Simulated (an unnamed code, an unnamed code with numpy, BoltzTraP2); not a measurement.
# Strain and the band edges of TlCl, part 2 of 2

Aim: how do the band edges of TlCl move and split under small strains? The cell was relaxed beforehand at this level; its volume lies 10.9 % under that of the starting entry.

unnamed code; DFT LDA, scalar-relativistic, plane waves, PAW.

So far. Step 6 (Strained cell: along z, +0.5 %): At this level the gap is 1.75 eV on the k-mesh of the self-consistent run, which can miss the band edges. Step 7 (Strained cell: along z, -0.5 %): The run ends at a pressure of 0.16 GPa.

## Step 8: Strained cell: shear along [111], +0.5 % (continued)

From the run's Fermi level; bands 1 to 10 are filled. Levels at the listed points:

```csv
k1,k2,k3,band 8 (eV),band 9 (eV),band 10 (eV),band 11 (eV),band 12 (eV),band 13 (eV)
0,0.5,0,-3.079,-3.062,-0.8732,0.8449,3.397,3.459
0.5,0,0,-3.079,-3.062,-0.8732,0.8449,3.397,3.459
0,0,0.5,-3.079,-3.062,-0.8732,0.8449,3.397,3.459
0.5,0.5,0.5,-3.048,-3.048,-0.8448,0.8991,3.534,3.534
0,0.5,0,-3.079,-3.062,-0.8732,0.8449,3.397,3.459
0.5,0,0,-3.079,-3.062,-0.8732,0.8449,3.397,3.459
0,0,0.5,-3.079,-3.062,-0.8732,0.8449,3.397,3.459
0.5,0.5,0.5,-3.048,-3.048,-0.8448,0.8991,3.534,3.534
```

The run ends at a pressure of 0.00 GPa.

## Step 9: Strained cell: shear along [111], -0.5 %

The opposite sign, so that central differences cancel the even orders.

The cell differs from the one that the last finished run ended in (a 4.404 → 4.360 Å, b 4.404 → 4.360 Å, c 4.404 → 4.360 Å, α 59.3 → 60.7°, β 59.3 → 60.7°, γ 59.3 → 60.7°).

input.yaml

```yaml
crystal:
  lattice:
    - [-0.0309843158, 3.0829394199, 3.0829394199]
    - [3.0829394199, -0.0309843158, 3.0829394199]
    - [3.0829394199, 3.0829394199, -0.0309843158]
  atoms:
    - { symbol: Tl, position: [0.0, 0.0, 0.0] }
    - { symbol: Cl, position: [0.5, 0.5, 0.5] }
kpoints:
  mp_grid: { grid: [6, 6, 6] }
hamiltonian:
  xc: lda
scf:
  occupations: { method: gaussian, width: 0.01 }
  n_extra_bands: 6
output:
  forces: true
  stress: true
  eigenvalues: true
  eigenstates:
    kpoints:
      - [0.0, 0.5, 0.0]
      - [0.5, 0.0, 0.0]
      - [0.0, 0.0, 0.5]
      - [0.5, 0.5, 0.5]
      - [0.0, 0.5, 0.0]
      - [0.5, 0.0, 0.0]
      - [0.0, 0.0, 0.5]
      - [0.5, 0.5, 0.5]
  write_potential: true
  volumetric_format: npy
```

Started as:

```
$ dft run input.yaml --threads 2 --pin off --max-ram 5120MiB --backend cpu --events-out ev --progress --plain --runs-dir out
```

Numbers of over 12 decimals in the logs are rounded to 6 here.

The program printed:

```text
[...]
Crystal: 2 atoms, lattice volume = 59.487 Å³
Basis set: ecut = 420 eV, 1181 PW (Γ)
Bands: 16, of which v1, the nominal top of the filled ones, is band 10 counted from 1 (9 counted from 0)
Symmetry: 12 space group operations
[...]
k-points: 32 of 216
[...]
k-point 0: bands = [... 6 lower, 0.4605, 2.4461, 2.4461, 2.4992, 11.8900, 11.8900, 11.9285, 13.2767, ... 2 higher]
  k-point 1: bands = [... 6 lower, -0.0519, 2.5097, 2.5497, 3.1100, 9.8725, 10.8828, 10.9297, 13.1645, ... 2 higher]
  k-point 2: bands = [... 6 lower, -0.7160, 2.6460, 2.6711, 4.2092, 7.7224, 9.6945, 9.7533, 13.4249, ... 2 higher]
  k-point 31: bands = [... 6 lower, -0.9123, 2.7057, 2.7057, 4.8997, 6.6084, 9.1609, 9.1609, 14.0521, ... 2 higher]
[key lines of the parts left out:]
SCF converged after 6 iterations
Free energy (F): -12192.404001 eV
Fermi energy:    5.768543 eV
P = ⅓ Tr σ = 0.0041 GPa (0.041 kbar)
```

It took 1.2 s on 2 threads of Arm Neoverse V1, shared host; peak memory 0.3 GiB; 2.2 s of CPU time.

From the run's Fermi level; bands 1 to 10 are filled. Levels at the listed points:

```csv
k1,k2,k3,band 8 (eV),band 9 (eV),band 10 (eV),band 11 (eV),band 12 (eV),band 13 (eV)
0,0.5,0,-3.049,-3.032,-0.8399,0.89,3.468,3.533
0.5,0,0,-3.049,-3.032,-0.8399,0.89,3.468,3.533
0,0,0.5,-3.049,-3.032,-0.8399,0.89,3.468,3.533
0.5,0.5,0.5,-3.063,-3.063,-0.8689,0.8398,3.392,3.392
0,0.5,0,-3.049,-3.032,-0.8399,0.89,3.468,3.533
0.5,0,0,-3.049,-3.032,-0.8399,0.89,3.468,3.533
0,0,0.5,-3.049,-3.032,-0.8399,0.89,3.468,3.533
0.5,0.5,0.5,-3.063,-3.063,-0.8689,0.8398,3.392,3.392
```

The run ends at a pressure of 0.00 GPa.

## Step 10: Deformation potentials

Levels of different cells share no zero. Differences between bands need none; single edges are taken against the potential at the nuclei.

This step: DFT LDA, scalar-relativistic, plane waves, PAW (unnamed code with numpy post-processing).

Numbers from this step:

```
bulk modulus                            : 29.4 GPa
conduction volume potential             : -0.004 eV, from the electrostatic potential at the nuclei
valence volume potential                : -4.343 eV, from the electrostatic potential at the nuclei
C11                                     : 66.3 GPa
C12                                     : 11 GPa
C44                                     : 2.7 GPa
Ξu of the L valleys                     : 3.917 eV, Herring-Vogt Xi_u of that conduction valley
volume deformation potential of the gap : 4.338 eV, dE_gap/dlnV
pressure coefficient of the gap         : -147.4 meV/GPa
```

Central differences at +-0.005; hydro per unit volume strain; trig: xy = yz = xz; mean over a degenerate set; potential at the nuclei: smooth potential under a Gaussian of 0.2 Å, mean over atoms; neither reference gives absolute potentials. Deformation, by row:

```csv
strain,band,point,kx (Å⁻¹),ky (Å⁻¹),kz (Å⁻¹),"dE/d(strain), from the electrostatic potential at the nuclei (eV)",the same from the deepest semicore band (eV),lowest branch less the mean (eV),highest branch less the mean (eV)
hydro,conduction,L,-0.507,0.507,-0.507,-0.004,-,-,-
hydro,valence,L,-0.507,0.507,-0.507,-4.343,-,-,-
zz,conduction,L,-0.507,0.507,-0.507,-0.004,-,-,-
zz,valence,L,-0.507,0.507,-0.507,-4.344,-,-,-
trig,conduction,L,-0.507,0.507,-0.507,-2.615,-,-,-
trig,conduction,L,-0.507,-0.507,-0.507,7.83,-,-,-
trig,valence,L,-0.507,0.507,-0.507,-1.435,-,-,-
trig,valence,L,-0.507,-0.507,-0.507,4.301,-,-,-
```

One per cent more volume, by uniform scaling, moves the gap of 1.73 eV by +43 meV.

## Step 11: Summary of results

```
bulk modulus                            : 29.4 GPa
conduction volume potential             : -0.004 eV, from the electrostatic potential at the nuclei
valence volume potential                : -4.343 eV, from the electrostatic potential at the nuclei
C11                                     : 66.3 GPa
C12                                     : 11 GPa
C44                                     : 2.7 GPa
Ξu of the L valleys                     : 3.917 eV, Herring-Vogt Xi_u of that conduction valley
volume deformation potential of the gap : 4.338 eV, dE_gap/dlnV
pressure coefficient of the gap         : -147.4 meV/GPa
```

The gap changes by 4.34 eV per unit of uniform volume strain, and by -147 meV per GPa of hydrostatic pressure. Uniform shrinking of the cell narrows the gap. A shear along [111] splits the equivalent conduction valleys, which repopulates them and changes the conductivity mass. Differences between bands need no reference. Shifts of a single edge depend on the reference, and the one used here is not absolute. Spin–orbit coupling is left out, which can shift and split bands of the heavier elements.

[Launcher and loader lines and one remark on files are left out of these logs.]

[Logs are printed without paths, hosts, clocks, repeated set-up lines and the standing remarks that a program may print on its own settings, such as how far it seeks lower states.]

[Hosts, paths, dates, database ids (printed as entryN), source tags and the programs' standing remarks are cut or masked in the printed files.]
